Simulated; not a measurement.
# CsSnBr3 (Pm-3m): the dielectric response by several routes, part 2 of 2

How strongly does CsSnBr3 (Pm-3m) screen? Routes: perturbation theory, a sum over states and the RPA step of G0W0.

Linear response on PBE, plane waves, PAW. Known limits of the many-body steps: not at the basis limit; no spin-orbit coupling; coarse k mesh.

So far. Step 2 (Response to a homogeneous field): One over ε∞ averages 0.15, under the quarter of exact exchange in PBE0, which by this rule of thumb may open the gap too far. Step 3 (Independent-particle spectrum): The sum gives ε∞ = 7.33 without local fields.

**3. Independent-particle spectrum (continued)**

Level of this step: independent-particle optics on PBE, plane waves, PAW.

Independent particles, no local fields, Gaussian width 0.2 eV. The loss function, xx=yy=zz by photon energy; read off at these points:

```csv
photon energy (eV),"loss function, xx=yy=zz"
0.00,0
0.50,0.00839
1.00,0.0309
1.50,0.0443
2.00,0.0723
2.50,0.118
3.00,0.139
3.50,0.208
4.00,0.179
4.50,0.239
5.00,0.274
5.50,0.240
6.00,0.219
6.50,0.172
7.00,0.156
7.50,0.269
8.00,0.330
8.50,0.425
9.00,0.292
9.50,0.261
10.00,0.334
10.50,0.523
11.00,0.479
11.50,0.516
12.00,0.662
12.10,0.680
12.50,0.436
13.00,0.303
13.50,0.327
14.00,0.399
14.50,0.373
15.00,0.728
15.50,0.966
16.00,0.915
16.50,1.26
17.00,1.49
17.50,1.64
18.00,1.93
18.40,2.12
18.50,2.09
19.00,1.78
19.50,1.94
19.60,1.98
20.00,1.77
20.50,1.65
21.00,1.37
21.50,1.38
21.70,1.44
22.00,1.17
22.50,0.821
23.00,0.719
23.50,0.826
24.00,0.717
24.50,0.603
25.00,0.537
```

Independent particles, no local fields, Gaussian width 0.2 eV. ε₁, xx=yy=zz against photon energy:

```csv
photon energy (eV),"ε₁, xx=yy=zz"
0.0,7.33
0.5,8.06
1.0,7.69
1.5,7.60
2.0,6.73
2.5,4.19
3.0,3.45
3.5,1.80
4.0,2.78
4.5,1.62
5.0,1.75
5.5,2.07
6.0,2.25
6.5,2.85
7.0,3.17
7.5,0.841
8.0,1.04
8.5,0.839
9.0,1.66
9.5,1.64
10.0,0.404
10.5,0.172
11.0,0.768
11.5,0.393
12.0,0.417
12.5,1.13
13.0,1.54
13.5,0.798
14.0,0.240
14.5,-1.14
15.0,-0.627
15.5,-0.137
16.0,-0.347
16.5,-0.103
17.0,-0.0762
17.5,-0.0515
18.0,0.0785
18.5,0.143
19.0,0.222
19.5,0.203
20.0,0.275
20.5,0.299
21.0,0.355
21.5,0.359
22.0,0.380
22.5,0.444
23.0,0.517
23.5,0.493
24.0,0.498
24.5,0.526
25.0,0.551
```

**4. RPA screening from the G0W0 run**

G0W0 replaces the xc potential by the self-energy, built once from these orbitals. Only a window of levels is corrected, while the sums run over the empty bands that the input names.

This step: G0W0 on PBE, plane waves, PAW.

input.yaml reads:

```yaml
crystal:
  lattice:
    - [5.83900561, 0.0, 0.0]
    - [0.0, 5.83900561, 0.0]
    - [0.0, 0.0, 5.83900561]
  atoms:
    - { symbol: Cs, position: [0.0, 0.0, 0.0] }
    - { symbol: Sn, position: [0.5, 0.5, 0.5] }
    - { symbol: Br, position: [0.5, 0.0, 0.5] }
    - { symbol: Br, position: [0.5, 0.5, 0.0] }
    - { symbol: Br, position: [0.0, 0.5, 0.5] }
kpoints:
  mp_grid: { grid: [4, 4, 4] }
hamiltonian:
  xc: pbe
scf:
  occupations: { method: fixed }
gw:
  n_empty_bands: 1091
  ecut_chi: 180.0
  qp_bands: [v2, c2]
  qp_kpoints: band_edges
  screening: { model: contour_deformation }
```

Command:

```bash
$ dft run input.yaml --threads 3 --pin off --max-ram 92160MiB --backend cuda --events-out ev --progress --plain --runs-dir out --devices 1 --max-vram 13GiB  # rebuilt from the run's record
```

Numbers of over 12 decimals in the logs are rounded to 6 here.

The log of the run:

```text
GPUs: using 1 of 1 available (devices: 1).
[...]
GPU FFT provider: cuFFT
GPU libraries: cuBLAS 13.8.2, cuFFT 12.4.0, cuSOLVER 12.3.4
Crystal: 5 atoms, lattice volume = 199.075 Å³
Basis set: ecut = 420 eV, 3887 PW (Γ)
Bands: 27, of which v1, the nominal top of the filled ones, is band 22 counted from 1 (21 counted from 0)
Symmetry: 48 space group operations
[...]
k-points: 10 of 64
[...]
8    23      5.3092    -8.4237    -3.5654   -12.0494  0.7244     5.3697     5.3695  root
     8    24      5.3092    -8.4237    -3.5654   -12.0494  0.7244     5.3697     5.3695  root
     9    21      2.0391   -19.5940     2.6053   -15.8084  0.6896     0.9056     0.8589  root
     9    22      4.5423   -18.0605     0.1511   -17.3270  0.7188     3.9279     3.9599  root
     9    23      5.0390    -7.9729    -3.5218   -11.5509  0.7283     5.0955     5.0953  root
     9    24      5.0390    -7.9729    -3.5218   -11.5509  0.7283     5.0955     5.0953  root
[key lines of the parts left out:]
SCF converged after 6 iterations
Free energy (F): -20050.675788 eV
Fermi energy:    4.542287 eV
```

The job ended after 34 s (1 × NVIDIA H100 80GB HBM3 (shared by 6 runs) with 3 threads of AMD EPYC 7R13 (Zen 3), shared host; peak memory 4.3 GiB; 67 s of CPU time).

Numbers from this step:

```
bands summed                                 : 1113
RPA ε∞ on this mesh (eigenvalues)            : 23.59, 23.59, 23.59
plane waves in the screening matrix          : 1045
G0W0 gap on the mesh                         : 1.135 eV
k of the valence top                         : -0.5, -0.5, -0.5
k of the conduction bottom                   : -0.5, -0.5, -0.5
starting gap on the mesh                     : 0.4967 eV
least direct G0W0 gap on the computed points : 1.135 eV
```

The gap on the mesh goes from 0.50 eV to 1.14 eV, a correction of +0.64 eV. Between the two edge states, bare exchange in place of the xc potential would open the gap by 4.31 eV, and correlation takes back 3.67 eV.

Mean over the mesh in bins of 0.25 1/Å. Static inverse dielectric function, diagonal against length of q+G:

```csv
length of q+G (Å⁻¹),"static inverse dielectric function, diagonal"
0.27,0.274
0.52,0.344
0.77,0.423
1.01,0.494
1.27,0.561
1.52,0.622
1.74,0.675
2.00,0.731
2.26,0.778
2.50,0.814
2.76,0.844
3.01,0.868
3.26,0.889
3.51,0.906
3.75,0.922
4.01,0.935
4.25,0.946
4.50,0.955
4.75,0.962
5.00,0.969
5.25,0.974
5.50,0.979
5.75,0.982
6.00,0.986
6.25,0.989
6.50,0.991
6.75,0.993
```

**5. The values together**

Times are wall times on 1 × NVIDIA H100 80GB HBM3 (shared by 6 runs) with 3 threads of AMD EPYC 7R13 (Zen 3), shared host, good to a factor of about two.

```csv
method,mesh,"ε∞, low",middle,high,mean,time
perturbation theory (local fields and xc kernel),4×4×4 (response on 512 points),6.81,6.81,6.81,6.81,14 s
sum over states (no local fields),4×4×4,7.33,7.33,7.33,7.33,19 s
"RPA with local fields, on the GW mesh",4×4×4,23.59,23.59,23.59,23.59,34 s
```

**6. Results**

```
perturbation theory (local fields and xc kernel) : 6.81, 6.81, 6.81
sum over states (no local fields)                : 7.33, 7.33, 7.33
RPA with local fields, on the GW mesh            : 23.59, 23.59, 23.59
```

**Reading.** Mean Born effective charge: Cs1 1.33, Sn2 5.01, Br3 -2.11 e. The most distinct maxima of the ε₂, xx=yy=zz lie at 2.1, 4.3, 7.2, 9.7 and 14.2 eV, the highest at 2.1 eV. Distinct peaks of the loss function, xx=yy=zz stand at 12.1 and 18.4 eV; the one at 18.4 eV is strongest. The sum without local fields gives 7.33 in the mean against 6.81 by perturbation theory; local fields lower ε∞ and the xc kernel gives part of it back, though the sum also carries the error of its own mesh. The RPA values on the 4×4×4 mesh average 3.47 times those of perturbation theory (means 23.59 and 6.81). Without the xc kernel RPA should lie a little lower; it lies higher here. Perturbation theory sums its response on a denser mesh of its own, so the coarser sum of the GW run is the likely cause. PBE usually puts the gap too low, which tends to raise ε∞. Ions are clamped, so the lattice part of the static constant is not in these numbers.

[Paths, hosts, dates, memory and timing lines, banners, echoed tables and standing remarks are left out of the program output.]

[Logs are printed without paths, hosts, clocks, repeated set-up lines and the standing remarks that a program may print on its own settings, such as how far it seeks lower states.]

[Runs of the session that timed out or met a known fault of the program may be left out.]

[Cells called generated may have been cut or substituted from an entry of the Crystallography Open Database or the Materials Project.]

[Hosts, paths, dates, database ids (printed as entryN), source tags and the programs' standing remarks are cut or masked in the printed files.]
